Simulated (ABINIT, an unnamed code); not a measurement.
# SiC (P6_3mc): bands and cutoff in G0W0 with ABINIT, part 2 of 2

Wanted: a converged G0W0 gap of SiC (P6_3mc), or an estimate of the limit.

ABINIT 10.8.3; PBE and many-body steps on it, plane waves. Known limits of the many-body steps: not at the basis limit; coarse k mesh.

So far. Step 3 (Screening, 3×3×1 mesh, 82 bands, screening to 76.2 eV): Local fields lower ε∞ by 6 %. On a Γ-centred mesh this coarse the value itself is usually too large, while a short band sum pulls it down. Step 4 (82 bands, 76.2 eV): The gap on the mesh goes from 2.83 eV to 3.38 eV, a correction of +0.55 eV.

### Step 6. 213 bands, 141.5 eV

This step: G0W0 on PBE, plane waves, norm-conserving pseudopotentials.

run.abi reads:

```
acell 3*1.0 Angstrom
rprim 
  3.076621010229 -0.000000000007 0.000000000000
  -1.538310505109 2.664431952678 0.000000000000
  0.000000000000 0.000000000000 15.098084320000
ntypat 2
znucl 14 6
natom 12
typat 1 1 1 1 1 1 2 2 2 2 2 2
xred 
  0.333333333333 0.666666666667 0.832986150000
  0.666666666667 0.333333333333 0.332986150000
  0.666666666667 0.333333333333 0.666500600000
  0.333333333333 0.666666666667 0.166500600000
  0.000000000000 0.000000000000 0.499729420000
  0.000000000000 0.000000000000 0.999729420000
  0.000000000000 0.000000000000 0.874366410000
  0.000000000000 0.000000000000 0.374366410000
  0.333333333333 0.666666666667 0.707996780000
  0.666666666667 0.333333333333 0.207996780000
  0.666666666667 0.333333333333 0.541521640000
  0.333333333333 0.666666666667 0.041521640000
pp_dirpath "pseudos"
pseudos "Si.upf, C.upf"
ecut 37
ngkpt 3 3 1
nshiftk 1
shiftk 0 0 0
kptopt 1
chksymbreak 0
istwfk *1
occopt 1
irdwfk 1
optdriver 4
nband 213
gwcalctyp 0
ecutsigx 37
symsigma 1
nkptgw 2
kptgw 
  0.0000000000 0.0000000000 0.0000000000
  0.3333333333 0.0000000000 0.0000000000
bdgw 
  23 26
  23 26
ecuteps 5.2
irdscr 1
ppmodel 1
indata_prefix "in"
outdata_prefix "out"
tmpdata_prefix "tmp"
```

Run with:

```sh
$ OMP_NUM_THREADS=1 mpirun -n 8 abinit run.abi > log
```

Numbers of over 12 decimals in the logs are rounded to 6 here.

The log of the run:

```text
.Version 10.8.3 of ABINIT. v10.8.2 released Aug 2026.

 Symmetries : space group P6_3 m c (#186); Bravais hP (primitive hexag.)
[... echo of the input left out ...]
== DATASET  1 ==================================================================
-   mpi_nproc: 8, omp_nthreads: 1 (-1 if OMP is not activated)

--- !DatasetInfo
iteration_state: {dtset: 1, }
dimensions: {natom: 12, nkpt: 3, mband: 213, nsppol: 1, nspinor: 1, nspden: 1, mpw: 9054, }
cutoff_energies: {ecut:  37.0, pawecutdg:  -1.0, }
electrons: {nelect:   4.80000000E+01, charge:   0.00000000E+00, occopt:   1.00000000E+00, tsmear:   1.00000000E-02, }

 SIGMA: Calculation of the GW corrections

 Based on a program developped by R.W. Godby, V. Olevano, G. Onida, and L. Reining.
 Incorporated in ABINIT by V. Olevano, G.-M. Rignanese, and M. Torrent.
.Using double precision arithmetic ; gwpc =  8

[... cell and pseudopotentials left out ...]
--------------------------------------------------------------------------------

 ==== K-mesh for the wavefunctions ====
 Number of points in the irreducible wedge :     3
[... list of points left out ...]
 Together with 12 symmetry operations and time-reversal symmetry
 yields     9 points in the full Brillouin Zone.

 ==== Q-mesh for screening function ====
 Number of points in the irreducible wedge :     3
[... list of points left out ...]
 Together with 12 symmetry operations and time-reversal symmetry
 yields     9 points in the full Brillouin Zone.

 vcoul_init : cutoff-mode = AUXILIARY_FUNCTION
 q-points for optical limit:   1
     1)      0.000010    0.000020    0.000030
 setmesh: FFT mesh size selected  =    27x   27x  160
          total number of points  =       116640

 Number of electrons calculated from density =   48.0000; Expected =   48.0000
[...]
number of omega for Sigma on real axis              0
 max omega for Sigma on real axis  [eV]           0.00
 zcut for avoiding poles [eV]                     0.10

 EPSILON^-1 parameters (SCR file):
 dimension of the eps^-1 matrix on file            431
 dimension of the eps^-1 matrix used               431
 number of plane-waves for wavefunctions          8941
 number of bands                                   213
 number of q-points in IBZ                           3
 number of frequencies                               2
 number of real frequencies                          1
 number of imag frequencies                          1

 matrix elements of self-energy operator (all in [eV])

 Perturbative Calculation

--- !SelfEnergy_ee
iteration_state: {dtset: 1, }
kpoint     : [   0.000,    0.000,    0.000, ]
spin       : 1
KS_gap     :    5.203
QP_gap     :    6.064
Delta_QP_KS:    0.861
data: !SigmaeeData |
     Band     E0 <VxcDFT>   SigX SigC(E0)      Z dSigC/dE  Sig(E)    E-E0       E
       23   6.915 -15.016 -18.354   2.893   0.791  -0.265 -15.368  -0.351   6.563
       24   6.915 -15.016 -18.354   2.893   0.791  -0.265 -15.368  -0.351   6.563
       25  12.118 -12.104  -6.525  -4.943   0.801  -0.248 -11.594   0.510  12.628
[...]
--- !SelfEnergy_ee
iteration_state: {dtset: 1, }
kpoint     : [   0.333,    0.000,    0.000, ]
spin       : 1
KS_gap     :    3.654
QP_gap     :    4.409
Delta_QP_KS:    0.756
data: !SigmaeeData |
     Band     E0 <VxcDFT>   SigX SigC(E0)      Z dSigC/dE  Sig(E)    E-E0       E
[...]
25   9.743 -10.729  -5.997  -4.376   0.814  -0.228 -10.439   0.290  10.033
       26   9.831 -10.679  -5.901  -4.405   0.814  -0.228 -10.376   0.304  10.134

== END DATASET(S) ==============================================================
================================================================================

 -outvars: echo values of variables after computation  --------
           etotal      0.0000000000E+00
            nband         213
             nkpt           3
          spgroup         186
 [... the other variables as echoed above ...]

 Calculation completed.
```

Numbers from this step:

```
G0W0 gap on the points computed              : 3.470 eV
starting gap on the mesh                     : 2.828 eV
k of the valence top                         : 0, 0, 0
k of the conduction bottom                   : 0.3333, 0, 0
Z at the valence top                         : 0.791
Z at the conduction bottom                   : 0.814
least direct G0W0 gap on the computed points : 4.409 eV
```

Against G0W0 in ABINIT (3×3×1 mesh, 82 bands, screening to 76.2 eV, Godby-Needs plasmon pole), the gap moves by +0.088 eV.

### Step 7. Screening, 3×3×1 mesh, 489 bands, screening to 217.7 eV

This step: RPA screening on PBE, plane waves, norm-conserving pseudopotentials.

run.abi: that of step 6 with these lines changed.

```diff
@@ -33,17 +33,8 @@
 irdwfk 1
-optdriver 4
-nband 213
-gwcalctyp 0
-ecutsigx 37
-symsigma 1
-nkptgw 2
-kptgw 
-  0.0000000000 0.0000000000 0.0000000000
-  0.3333333333 0.0000000000 0.0000000000
-bdgw 
-  23 26
-  23 26
-ecuteps 5.2
-irdscr 1
-ppmodel 1
+optdriver 3
+nband 489
+ecuteps 8
+inclvkb 2
+awtr 1
+symchi 1
 indata_prefix "in"
```

The log of the run:

```text
.Version 10.8.3 of ABINIT. v10.8.2 released Aug 2026.

 Symmetries : space group P6_3 m c (#186); Bravais hP (primitive hexag.)
[... echo of the input left out ...]
== DATASET  1 ==================================================================
-   mpi_nproc: 8, omp_nthreads: 1 (-1 if OMP is not activated)

--- !DatasetInfo
iteration_state: {dtset: 1, }
dimensions: {natom: 12, nkpt: 3, mband: 489, nsppol: 1, nspinor: 1, nspden: 1, mpw: 9054, }
cutoff_energies: {ecut:  37.0, pawecutdg:  -1.0, }
[...]
--------------------------------------------------------------------------------
[... chi0 elements left out ...]
 For q-point:  0.000010 0.000020 0.000030
  dielectric constant =   9.7690
  dielectric constant without local fields =  10.6847

  Average fulfillment of the sum rule on Im[epsilon] for q-point    1 :     93.88  [%]
[... wings left out ...]
  q-point number  2        q = ( 0.333333, 0.000000, 0.000000) [r.l.u.]
--------------------------------------------------------------------------------
[... chi0 elements left out ...]
  Average fulfillment of the sum rule on Im[epsilon] for q-point    2 :     92.47  [%]

 [... 1 further q-points ...]
```

Numbers from this step:

```
ε∞ with local fields, on this mesh, along the program's q direction : 9.769
the same without local fields                                       : 10.68
plasma frequency                                                    : 23.12 eV
plane waves in the screening matrix                                 : 937
```

### Step 8. 489 bands, 217.7 eV

This step: G0W0 on PBE, plane waves, norm-conserving pseudopotentials.

run.abi: that of step 7 with these lines changed.

```diff
@@ -33,8 +33,17 @@
 irdwfk 1
-optdriver 3
+optdriver 4
 nband 489
+gwcalctyp 0
+ecutsigx 37
+symsigma 1
+nkptgw 2
+kptgw 
+  0.0000000000 0.0000000000 0.0000000000
+  0.3333333333 0.0000000000 0.0000000000
+bdgw 
+  23 26
+  23 26
 ecuteps 8
-inclvkb 2
-awtr 1
-symchi 1
+irdscr 1
+ppmodel 1
 indata_prefix "in"
```

The log of the run:

```text
.Version 10.8.3 of ABINIT. v10.8.2 released Aug 2026.

 Symmetries : space group P6_3 m c (#186); Bravais hP (primitive hexag.)
[... echo of the input left out ...]
== DATASET  1 ==================================================================
-   mpi_nproc: 8, omp_nthreads: 1 (-1 if OMP is not activated)

--- !DatasetInfo
iteration_state: {dtset: 1, }
dimensions: {natom: 12, nkpt: 3, mband: 489, nsppol: 1, nspinor: 1, nspden: 1, mpw: 9054, }
cutoff_energies: {ecut:  37.0, pawecutdg:  -1.0, }
[...]
Band     E0 <VxcDFT>   SigX SigC(E0)      Z dSigC/dE  Sig(E)    E-E0       E
[...]
25   9.743 -10.729  -5.997  -4.623   0.812  -0.231 -10.641   0.089   9.832
       26   9.831 -10.679  -5.901  -4.651   0.812  -0.231 -10.576   0.103   9.934

== END DATASET(S) ==============================================================
================================================================================

 -outvars: echo values of variables after computation  --------
           etotal      0.0000000000E+00
            nband         489
             nkpt           3
          spgroup         186
 [... the other variables as echoed above ...]

 Calculation completed.
```

This step gave:

```yaml
g0w0_gap_on_the_points_computed: 3.590 eV
starting_gap_on_the_mesh: 2.828 eV
k_of_the_valence_top: 0, 0, 0
k_of_the_conduction_bottom: 0.3333, 0, 0
least_direct_g0w0_gap_on_the_computed_points: 4.511 eV
```

Against G0W0 in ABINIT (3×3×1 mesh, 213 bands, screening to 141.5 eV, Godby-Needs plasmon pole), the gap moves by +0.120 eV.

### Step 9. The runs together

```tsv
run	mesh	bands	screening cutoff (eV)	DFT gap (eV)	gap on the mesh (eV)	direct (eV)	ε∞ used
82 bands, 76.2 eV	3×3×1	82	76.2	2.828	3.382	4.352	9.98
213 bands, 141.5 eV	3×3×1	213	141.5	2.828	3.470	4.409	9.78
489 bands, 217.7 eV	3×3×1	489	217.7	2.828	3.590	4.511	9.77
```

### Step 10. Summary of results

| Item | Value |
| --- | --- |
| 82 bands, 76.2 eV | 3.382 eV |
| 213 bands, 141.5 eV | 3.470 eV |
| 489 bands, 217.7 eV | 3.590 eV |
| known limits | not at the basis limit; coarse k mesh |

What this shows: From the first rung to the last the gap moves by +0.21 eV. The steps are not yet shrinking, so no limit is drawn. In the G0W0 runs levels were corrected at 2 k points alone, so a gap called «on the mesh» is the least over those, and an edge elsewhere would be missed. A denser mesh or path gives a starting gap of 2.02 eV: the GW mesh misses a band edge, so its gaps are not the fundamental one. The 3×3×1 mesh is coarse for this cell, which bears on the long-range parts of exchange and screening.

[Paths, hosts, dates, memory and timing lines, banners, echoed tables and standing remarks are left out of the program output.]

[Logs are printed without paths, hosts, clocks, repeated set-up lines and the standing remarks that a program may print on its own settings, such as how far it seeks lower states.]

[Runs of the session that timed out or met a known fault of the program may be left out.]

[Hosts, paths, dates, database ids (printed as entryN), source tags and the programs' standing remarks are cut or masked in the printed files.]

[G0W0 gaps are taken among the corrected bands and points alone; a level outside them can change the order at an edge.]

[Where the unnamed code stands beside ABINIT at settings called matched, ABINIT's density can come from a denser mesh and the files from another edition; pairs whose starting gaps differed by over 0.03 eV were left out, so agreement reads better than it is.]
